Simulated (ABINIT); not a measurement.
An input for ABINIT 10.8.3 (CdCl2 (P-4m2)):

```
acell 3*1.0 Angstrom
rprim 
  4.077075690000 0.000000000000 0.000000000000
  0.000000000000 4.077075690000 0.000000000000
  0.000000000000 0.000000000000 5.346555530000
ntypat 2
znucl 48 17
natom 3
typat 1 2 2
xred 
  0.500000000000 0.500000000000 0.500000000000
  0.000000000000 0.500000000000 0.231148640000
  0.500000000000 0.000000000000 0.768851360000
pp_dirpath "pseudos"
pseudos "Cd.upf, Cl.upf"
ecut 47
ngkpt 2 2 2
nshiftk 1
shiftk 0 0 0
kptopt 1
chksymbreak 0
istwfk *1
occopt 1
irdwfk 1
optdriver 4
nband 75
gwcalctyp 10
ecutsigx 47
symsigma 1
nkptgw 6
kptgw 
  0.0000000000 0.0000000000 0.0000000000
  0.5000000000 0.0000000000 0.0000000000
  0.5000000000 0.5000000000 0.0000000000
  0.0000000000 0.0000000000 0.5000000000
  0.5000000000 0.0000000000 0.5000000000
  0.5000000000 0.5000000000 0.5000000000
bdgw 
  7 23
  7 23
  7 23
  7 23
  7 23
  7 23
ecuteps 3.9
irdscr 1
ppmodel 1
irdqps 1
indata_prefix "in"
outdata_prefix "out"
tmpdata_prefix "tmp"
```

```sh
OMP_NUM_THREADS=1 mpirun -n 4 abinit run.abi > log
```

How long will it take on 4 MPI ranks of Arm Neoverse V1, shared host, and how much memory?

It took 48 s; on shared hardware allow 24 s to 96 s. Peak host memory was 1.7 GiB.

[Paths, hosts, dates, memory and timing lines, banners, echoed tables and standing remarks are left out of the program output.]

[Logs are printed without paths, hosts, clocks, repeated set-up lines and the standing remarks that a program may print on its own settings, such as how far it seeks lower states.]

[Runs of the session that timed out or met a known fault of the program may be left out.]

[Hosts, paths, dates, database ids (printed as entryN), source tags and the programs' standing remarks are cut or masked in the printed files.]

[G0W0 gaps are taken among the corrected bands and points alone; a level outside them can change the order at an edge.]

[Where the unnamed code stands beside ABINIT at settings called matched, ABINIT's density can come from a denser mesh and the files from another edition; pairs whose starting gaps differed by over 0.03 eV were left out, so agreement reads better than it is.]
